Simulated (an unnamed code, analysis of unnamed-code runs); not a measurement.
# Ga_Si (−1) in a 72-atom cell of SiO2 (P3_121)

One charge state (−1) of a substitutional impurity in SiO2 (P3_121), run in a cell of 72 host atoms with 1 Si taken out and 1 Ga put in.

Calculated with the unnamed code; plane-wave PAW DFT, PBE; relaxation and single points of a defect supercell at fixed charge in a uniform background.

**1. The starting structure**

The cell holds 72 atoms: 23 Si, 48 O and 1 Ga. Cell: a = 10.042 Å, b = 10.042 Å, c = 11.019 Å, α = 90.0°, β = 90.0°, γ = 120.0°. It derives from SiO2 (space group P3_121). Nearest the centre at fractional (0.262, 0.262, 0.500): Ga10 at 0.00 Å, O14 at 1.63 Å, O9 at 1.63 Å, O4 at 1.63 Å, O16 at 1.63 Å, Si12 at 3.12 Å, Si30 at 3.12 Å, Si2 at 3.12 Å. The cell carries charge −1.

Coordinates:

```xyz
72
Lattice="10.0416 0.0000 0.0000 -5.0208 8.6963 0.0000 0.0000 0.0000 11.0185" Properties=species:S:1:pos:R:3 pbc="T T T"
Si    1.3143    2.2764    0.0000
Si   -1.1961    2.0718    3.6728
Si    2.3923    0.0000    1.8364
O     0.2443    1.8021    4.3769
O     0.8276    3.6586    0.7041
O    -1.0719    3.2356    2.5405
O     1.4385    1.1126    1.1323
O     3.3380    0.6895    2.9687
O     2.7547    2.5461    4.8051
Ga    1.3143    2.2764    5.5093
Si   -1.1961    2.0718    9.1821
Si    2.3923    0.0000    7.3457
O     0.2443    1.8021    9.8862
O     0.8276    3.6586    6.2134
O    -1.0719    3.2356    8.0498
O     1.4385    1.1126    6.6416
O     3.3380    0.6895    8.4780
O     2.7547    2.5461   10.3144
Si   -1.1961    6.6245    0.0000
Si   -3.7065    6.4199    3.6728
Si   -0.1181    4.3481    1.8364
O    -2.2661    6.1502    4.3769
O    -1.6828    8.0068    0.7041
O    -3.5823    7.5837    2.5405
O    -1.0719    5.4607    1.1323
O     0.8276    5.0376    2.9687
O     0.2443    6.8942    4.8051
Si   -1.1961    6.6245    5.5093
Si   -3.7065    6.4199    9.1821
Si   -0.1181    4.3481    7.3457
O    -2.2661    6.1502    9.8862
O    -1.6828    8.0068    6.2134
O    -3.5823    7.5837    8.0498
O    -1.0719    5.4607    6.6416
O     0.8276    5.0376    8.4780
O     0.2443    6.8942   10.3144
Si    6.3351    2.2764    0.0000
Si    3.8247    2.0718    3.6728
Si    7.4131    0.0000    1.8364
O     5.2651    1.8021    4.3769
O     5.8484    3.6586    0.7041
O     3.9489    3.2356    2.5405
O     6.4593    1.1126    1.1323
O     8.3588    0.6895    2.9687
O     7.7755    2.5461    4.8051
Si    6.3351    2.2764    5.5093
Si    3.8247    2.0718    9.1821
Si    7.4131    0.0000    7.3457
O     5.2651    1.8021    9.8862
O     5.8484    3.6586    6.2134
O     3.9489    3.2356    8.0498
O     6.4593    1.1126    6.6416
O     8.3588    0.6895    8.4780
O     7.7755    2.5461   10.3144
Si    3.8247    6.6245    0.0000
Si    1.3143    6.4199    3.6728
Si    4.9027    4.3481    1.8364
O     2.7547    6.1502    4.3769
O     3.3380    8.0068    0.7041
O     1.4385    7.5837    2.5405
O     3.9489    5.4607    1.1323
O     5.8484    5.0376    2.9687
O     5.2651    6.8942    4.8051
Si    3.8247    6.6245    5.5093
Si    1.3143    6.4199    9.1821
Si    4.9027    4.3481    7.3457
O     2.7547    6.1502    9.8862
O     3.3380    8.0068    6.2134
O     1.4385    7.5837    8.0498
O     3.9489    5.4607    6.6416
O     5.8484    5.0376    8.4780
O     5.2651    6.8942   10.3144
```

The host's dielectric constants go in as inputs: (2.49, 2.49, 2.52) for the electrons alone, (4.64, 4.64, 4.86) with the ions, computed on the host (DFPT, PBEsol, on the r2SCAN cell), and a cell off the functional's own equilibrium shifts the ionic part.

The cell's shortest repeat is 10.0 Å.

**2. Geometry, PBE**

Each atom starts 0.05 Å or so off its site in a random direction: a symmetric start keeps its symmetry, and would miss off-centre moves and Jahn–Teller distortions. Forces are taken at the zone centre alone. The cell holds 1 electron more than the neutral one, with a uniform background that keeps it neutral on the whole.

File qm1.relax_smeared/input.yaml:

```yaml
crystal:
  lattice:
    - [5.02080606, 0.0, 0.0]
    - [-2.51040303, 4.34814559, 0.0]
    - [0.0, 0.0, 5.50925012]
  atoms:
    - { symbol: Si, position: [0.52352922, 0.52352922, 0.0] }
    - { symbol: Si, position: [0.0, 0.47647078, 0.66666667] }
    - { symbol: Si, position: [0.47647078, 0.0, 0.33333333] }
    - { symbol: O, position: [0.2558748, 0.41444797, 0.79447018] }
    - { symbol: O, position: [0.58555203, 0.84142683, 0.12780351] }
    - { symbol: O, position: [0.15857317, 0.7441252, 0.46113685] }
    - { symbol: O, position: [0.41444797, 0.2558748, 0.20552982] }
    - { symbol: O, position: [0.7441252, 0.15857317, 0.53886315] }
    - { symbol: O, position: [0.84142683, 0.58555203, 0.87219649] }
  supercell: [2, 2, 2]
  defects: [{ substitution: { at: 9, symbol: Ga } }]
total_charge: -1
basis:
  ecutwfc: 420
  xc_grid: 2
hamiltonian:
  xc: pbe
  pseudopotentials: { kind: paw, paw: { folder: soft_1 } }
kpoints:
  mp_grid: { grid: [1, 1, 1] }
scf:
  occupations: { method: fermi_dirac, width: 0.01 }
  max_iter: 100
output:
  forces: true
  charged_corrections: { epsilon: [2.49, 2.49, 2.52], static_epsilon: [4.64, 4.64, 4.86] }
relax:
  f_tol: 0.01
  max_steps: 80
  random_displacement: { amplitude: 0.05, seed: 5024 }
checkpoint:
  write: "../qm1.relax_smeared.run"
  compress: false
  write_wavefunctions: true
  write_every: 100000
```

Started as:

```sh
$ dft run input.yaml --threads 4 --pin off --max-ram 11304MiB --backend cpu --events-out ev --progress --plain --runs-dir out
```

Numbers of over 12 decimals in the logs are rounded to 6 here.

What it wrote:

```text
[... repeated set-up lines and file paths are left out, and long positions are rounded to six places ...]
Engine: dft, aarch64-unknown-linux-gnu
Pseudopotentials: kind: paw
Pseudopotential: Si, paw, valence charge 4, recommended cutoff 420 eV (normal), soft_1/Si.paw
Pseudopotential: O, paw, valence charge 6, recommended cutoff 420 eV (normal), soft_1/O.paw
Pseudopotential: Ga, paw, valence charge 13, recommended cutoff 420 eV (normal), soft_1/Ga.paw
Functional definition: PBE
  parameter kappa = 0.804
  parameter beta = 0.066725
  exchange = pbe_x(kappa = kappa, mu = beta*pi^2/3)
  correlation = pbe_c(beta = beta)
Crystal: 72 atoms, lattice volume = 962.188 Å³
Basis set: ecut = 420 eV, 18793 PW (Γ), exchange–correlation on 144×144×150 points (8 copies of the dense FFT grid, shifted against one another)
Bands: 269, of which v1, the nominal top of the filled ones, is band 197 counted from 1 (196 counted from 0)
Symmetry: 1 space group operations
k-points: 1
Non-local potential: Si, projectors of the file, l = 0: 2, l = 1: 2, l = 2: 1
Non-local potential: O, projectors of the file, l = 0: 2, l = 1: 2, l = 2: 1
Non-local potential: Ga, projectors of the file, l = 0: 2, l = 1: 2, l = 2: 3, l = 3: 1
PAW form: soft (Blöchl's): semilocal exchange-correlation on the pseudo side does not see the compensation charge
PAW one-centre angular grid: Si, 110 points (default); XC on 64 Gauss nodes
PAW one-centre angular grid: O, 110 points (default); XC on 64 Gauss nodes
PAW one-centre angular grid: Ga, 590 points (default); XC on 64 Gauss nodes
Initial density: superposition of atomic densities (chi_scale 0.1, normalization cell, long waves kept (reshape's long-wave potential 0.37 eV rms))
Initial wavefunctions: pseudopotential atomic-orbital guess
Functional: x = pbe(κ = 0.804, μ = 0.219515), c = pbe(β = 0.066725)
SCF iter   1: F=—  HF=-45752.478846 eV  |F-HF|=—  |Δ(HF+E_count)|=         —  Δρ=1.26e-1  dr2=1.43e2  ethr=3.10e-3  ⟨swp⟩=7.0  Hψ=1202  notcnv=0  defer=28
preconditioner: auto → Resta (q_TF=auto, 2.351 Å⁻¹)  ε∞=2.7  [insulator: Δε(μ)=6.610 eV  Ē_g=18.031 eV  σ=0.010 eV  W_gap=1.00  n_scr=212 (ndim 8)  ℏωp=23.8 eV  f_vac=0.017  D(μ)=0.00/eV (n_scr^D=0)  ε∞_Penn≈2.7]
SCF iter   2: F=—  HF=-45713.135078 eV  |F-HF|=—  |Δ(HF+E_count)|=    3.93e1  Δρ=4.31e-2  dr2=9.35e0  ethr=3.10e-3  ⟨swp⟩=4.0  Hψ=668  notcnv=0  defer=66
SCF iter   3: F=—  HF=-45711.928667 eV  |F-HF|=—  |Δ(HF+E_count)|=    1.21e0  Δρ=2.05e-2  dr2=2.82e0  ethr=2.37e-3  ⟨swp⟩=2.0  Hψ=316  notcnv=0  defer=66
SCF iter   4: F=—  HF=-45711.769142 eV  |F-HF|=—  |Δ(HF+E_count)|=   1.60e-1  Δρ=2.63e-3  dr2=5.85e-2  ethr=7.16e-4  ⟨swp⟩=4.0  Hψ=367  notcnv=0  defer=66
SCF iter   5: F=—  HF=-45711.809326 eV  |F-HF|=—  |Δ(HF+E_count)|=   4.02e-2  Δρ=2.31e-3  dr2=3.73e-2  ethr=1.48e-5  ⟨swp⟩=3.0  Hψ=519  notcnv=0  defer=66
SCF iter   6: F=—  HF=-45711.805667 eV  |F-HF|=—  |Δ(HF+E_count)|=   3.66e-3  Δρ=3.25e-4  dr2=8.33e-4  ethr=9.46e-6  ⟨swp⟩=3.0  Hψ=383  notcnv=0  defer=66
SCF iter   7: F=—  HF=-45711.806138 eV  |F-HF|=—  |Δ(HF+E_count)|=   4.71e-4  Δρ=1.29e-4  dr2=1.17e-4  ethr=2.11e-7  ⟨swp⟩=2.0  Hψ=395  notcnv=0  defer=66
SCF iter   8: F=—  HF=-45711.806279 eV  |F-HF|=—  |Δ(HF+E_count)|=   1.41e-4  Δρ=9.56e-5  dr2=6.17e-5  ethr=2.97e-8  ⟨swp⟩=2.0  Hψ=400  notcnv=0  defer=66
SCF iter   9: F=-45711.806275 eV  HF=-45711.806274 eV  |F-HF|=1.08e-6  |Δ(HF+E_count)|=   4.75e-6  Δρ=1.17e-5  dr2=9.51e-7  ethr=6.35e-10  ⟨swp⟩=4.0  Hψ=1136  notcnv=0
SCF 1 converged in 9 iterations: F = -45711.806275 eV  dr2 = 9.51e-7
  greatest PAW one-centre occupation: 0.997 electrons in one spin orbital (limit 2), on the Ga atom at site 9 (counted from 0), in its partial waves of l = 2
relax step   1: F+E_penalty+E_count = -45711.80627494 eV  Δ(F+E_penalty+E_count) = +0.000e0 eV  max|allowed force component| = 1.064e1 eV/Å  Δτ_max = 0.0000 Å  (9 SCF iters, dr2 threshold 2.50e-6 eV, accepted)
[... the SCF cycles and remarks between the steps are left out from here to the last step ...]
relax step   2: F+E_penalty+E_count = -45715.21745239 eV  Δ(F+E_penalty+E_count) = -3.411e0 eV  max|allowed force component| = 4.487e0 eV/Å  Δτ_max = 0.1143 Å  (6 SCF iters, dr2 threshold 1.00e-4 eV, accepted)
relax step   3: F+E_penalty+E_count = -45717.08563377 eV  Δ(F+E_penalty+E_count) = -1.868e0 eV  max|allowed force component| = 9.224e-1 eV/Å  Δτ_max = 0.2000 Å  (6 SCF iters, dr2 threshold 1.00e-4 eV, accepted)
relax step   4: F+E_penalty+E_count = -45717.24142910 eV  Δ(F+E_penalty+E_count) = -1.558e-1 eV  max|allowed force component| = 2.773e-1 eV/Å  Δτ_max = 0.1554 Å  (6 SCF iters, dr2 threshold 5.32e-5 eV, accepted)
relax step   5: F+E_penalty+E_count = -45717.25852731 eV  Δ(F+E_penalty+E_count) = -1.710e-2 eV  max|allowed force component| = 6.797e-2 eV/Å  Δτ_max = 0.0437 Å  (7 SCF iters, dr2 threshold 4.81e-6 eV, accepted)
relax step   6: F+E_penalty+E_count = -45717.26014900 eV  Δ(F+E_penalty+E_count) = -1.622e-3 eV  max|allowed force component| = 1.271e-2 eV/Å  Δτ_max = 0.0155 Å  (7 SCF iters, dr2 threshold 2.89e-7 eV, accepted)
SCF iter   1: F=—  HF=-45717.261332 eV  |F-HF|=—  |Δ(HF+E_count)|=         —  Δρ=3.98e-4  dr2=9.31e-4  ethr=3.11e-6  ⟨swp⟩=5.0  Hψ=645  notcnv=0  defer=66
SCF iter   2: F=—  HF=-45717.261104 eV  |F-HF|=—  |Δ(HF+E_count)|=   2.29e-4  Δρ=2.14e-4  dr2=2.83e-4  ethr=2.36e-7  ⟨swp⟩=2.0  Hψ=413  notcnv=0  defer=66
SCF iter   3: F=—  HF=-45717.261068 eV  |F-HF|=—  |Δ(HF+E_count)|=   3.56e-5  Δρ=7.12e-5  dr2=3.15e-5  ethr=7.18e-8  ⟨swp⟩=2.0  Hψ=376  notcnv=0  defer=66
SCF iter   4: F=—  HF=-45717.260278 eV  |F-HF|=—  |Δ(HF+E_count)|=   7.90e-4  Δρ=2.11e-5  dr2=1.95e-6  ethr=8.00e-9  ⟨swp⟩=2.0  Hψ=378  notcnv=0  defer=66
SCF iter   5: F=—  HF=-45717.260279 eV  |F-HF|=—  |Δ(HF+E_count)|=   7.06e-7  Δρ=6.28e-6  dr2=3.30e-7  ethr=4.94e-10  ⟨swp⟩=2.0  Hψ=376  notcnv=0  defer=66
SCF iter   6: F=-45717.260279 eV  HF=-45717.260279 eV  |F-HF|=1.85e-8  |Δ(HF+E_count)|=   3.69e-8  Δρ=2.44e-6  dr2=4.56e-8  ethr=2.54e-11  ⟨swp⟩=5.0  Hψ=945  notcnv=0
SCF 7 converged in 6 iterations: F = -45717.260279 eV  dr2 = 4.56e-8
relax step   7: F+E_penalty+E_count = -45717.26027899 eV  Δ(F+E_penalty+E_count) = -1.300e-4 eV  max|allowed force component| = 3.213e-3 eV/Å  Δτ_max = 0.0055 Å  (6 SCF iters, accepted)
NSCF: frozen V_eff on 1 k-points
the band table was solved once a step of the walk had ended and its energy, with any forces and stress, was formed, with the checks that follow a solve (1315 applications of the Hamiltonian). They found nothing against the state; [...]
SCF converged after 6 iterations
Free energy (F): -45717.260279 eV
Harris-Foulkes:  -45717.260279 eV  (|F-HF|=1.85e-8)
Internal energy: -45717.260279 eV  (E = F + TS)
E sigma→0 (E₀):  -45717.260279 eV
Fermi energy:    5.080441 eV
--- Per-component energies (eV) ---
  E_band       = -1878.755927
  E_kinetic    = 9380.203627
  E_local      = -26208.209048  (includes V_loc(G=0)·N_el)
  E_nonlocal   = 2928.237272
  E_hartree    = 10105.180791
  E_xc         = -4828.447162
  E_vxc        = -5580.167114  (∫ρ·V_xc dr)
  E_paw        = -21632.097347  (= ΣΔE_a)
  E_vpaw       = -2609.219240  (= ΣTr[D̂ρ^β])
  E_aug_tail   = 0.039694  (compensation charges beyond the density's cutoff)
  E_ewald      = -15462.168106
  E_smearing   = -0.000000  (= −TS)
  E_closure    = -0.000000  (closes the sum)
  E_deformation_potential = -11.245401  (in the stress; not in F)
  Σ components = -45717.260279   (vs F -45717.260279, Δ=0.00e0)
--- Forces (eV/Å), atoms counted from 1 ---
  atom   1  Si    -0.00025496     0.00033757     0.00064597
  atom   2  Si    -0.00053050    -0.00062957    -0.00062087
  [... 1 atom left out ...]
  atom   4  O     -0.00031323    -0.00027074    -0.00048133
  [... 3 atoms left out ...]
  atom   8  O     -0.00018931    -0.00003536    -0.00068172
  atom   9  O      0.00037833    -0.00055834     0.00052188
  atom  10  Ga    -0.00174530    -0.00238671     0.00003081
  [... 1 atom left out ...]
  atom  12  Si    -0.00016483    -0.00033067    -0.00020424
  [... 1 atom left out ...]
  atom  14  O     -0.00013693    -0.00009788     0.00018337
  [... 1 atom left out ...]
  atom  16  O     -0.00023353    -0.00103924     0.00065581
  [... 13 atoms left out ...]
  atom  30  Si    -0.00082407     0.00321198    -0.00000015
  [... 7 atoms left out ...]
  atom  38  Si     0.00289581     0.00111516    -0.00063170
  [... 34 atoms left out ...]
  max |Σ_I F_I| component: 5.58e-5 eV/Å
--- Charged-cell corrections in eV (Makov–Payne, q = -1.000 e, ε = [4.640, 4.640, 4.860]) ---
  F (periodic)     = -45717.260279  (uncorrected; the corrections below are reported, never added to it)
  E_corr1          = +0.439665  (monopole, q²α_M/2ε̄L, of the cell on which ε is isotropic)
  F Makov-Payne    = -45716.820614  (F + E_corr1; no measured alignment; for a localised charge, not one spread in a band: unchecked)
  no potential alignment in this run, which stands beside a crystal: run the host's input off dft write-host-input, and read the two finished runs by dft place-levels (neither reads a slab, a wire or a sheet, whose cell leaves a vacuum)
--- Band table (eV) ---
  k-point 0: bands = ["-17.2516", "-16.8656", "-16.8461", "-16.8428", [... 261 left out ...] "13.5623", "13.6178", "13.6438", "13.6890"]
--- Relaxed structure (7 steps of the walk, 7 accepted, 0 SCFs on fresh bases) ---
  F+E_penalty+E_count = -45717.26027899 eV   max|allowed force component| = 3.213e-3 eV/Å
  atoms:
    - { symbol: Si, position: [0.265301, 0.265255, -0.000539] }
    - { symbol: Si, position: [0.004497, 0.234495, 0.328966] }
    [... 1 atom left out ...]
    - { symbol: O, position: [0.133906, 0.198677, 0.374226] }
    [... 3 atoms left out ...]
    - { symbol: O, position: [0.377458, 0.080983, 0.270265] }
    - { symbol: O, position: [0.455637, 0.299892, 0.445125] }
    - { symbol: Ga, position: [0.271969, 0.271985, 0.499448] }
    [... 1 atom left out ...]
    - { symbol: Si, position: [0.234600, 0.004586, 0.669996] }
    [... 1 atom left out ...]
    - { symbol: O, position: [0.299760, 0.455654, 0.553668] }
    [... 1 atom left out ...]
    - { symbol: O, position: [0.198882, 0.134079, 0.624778] }
    [... 13 atoms left out ...]
    - { symbol: Si, position: [0.238697, 0.512021, 0.664388] }
    [... 7 atoms left out ...]
    - { symbol: Si, position: [0.511983, 0.238671, 0.334498] }
    [... 34 atoms left out ...]
```

The job ended after 44 s (4 threads of Arm Neoverse V1, shared host; peak memory 1.1 GiB).

Step by step:

```
step  energy less that of the first step (eV)  largest force component (eV/Å)
   1                                   0.0000                         10.6379
   2                                  -3.4112                          4.4869
   3                                  -5.2794                          0.9224
   4                                  -5.4352                          0.2773
   5                                  -5.4523                          0.0680
   6                                  -5.4539                          0.0127
   7                                  -5.4540                          0.0032
```

The atoms that moved most (Å, from the sites as typed, ahead of the random displacement, the mean shift of all atoms taken out):

| atom | dx | dy | dz | length |
| --- | --- | --- | --- | --- |
| O14 | -0.108 | 0.299 | -0.107 | 0.335 |
| O9 | 0.312 | 0.057 | 0.105 | 0.334 |
| O16 | -0.117 | 0.048 | 0.248 | 0.279 |
| O4 | 0.100 | -0.079 | -0.248 | 0.279 |
| O34 | -0.119 | 0.160 | 0.140 | 0.244 |
| O40 | 0.198 | -0.023 | -0.140 | 0.243 |
| O32 | -0.085 | 0.109 | -0.040 | 0.144 |
| O45 | 0.136 | -0.019 | 0.040 | 0.143 |

The largest force component ends at 0.0032 eV/Å, within the tolerance of 0.01 eV/Å. The energy fell by 5.45 eV, counted from the randomly displaced start.

Neighbours of Ga10 at the end:

```csv
atom,distance (Å)
O9,1.822
O14,1.823
O16,1.829
O4,1.830
Si2,3.142
Si12,3.142
Si30,3.167
Si38,3.167
```

[end of part 1 of 2]

[Logs are printed without paths, hosts, clocks, repeated set-up lines and the standing remarks that a program may print on its own settings, such as how far it seeks lower states.]

[Hosts, paths, dates, database ids (printed as entryN), source tags and the programs' standing remarks are cut or masked in the printed files.]

[A defect's name tells the site on which it was built; relaxed atoms can leave that site.]

[For some hosts the program warned that the k-mesh of the response run may be too coarse for force constants and the static dielectric constant; such warnings are not shown here.]
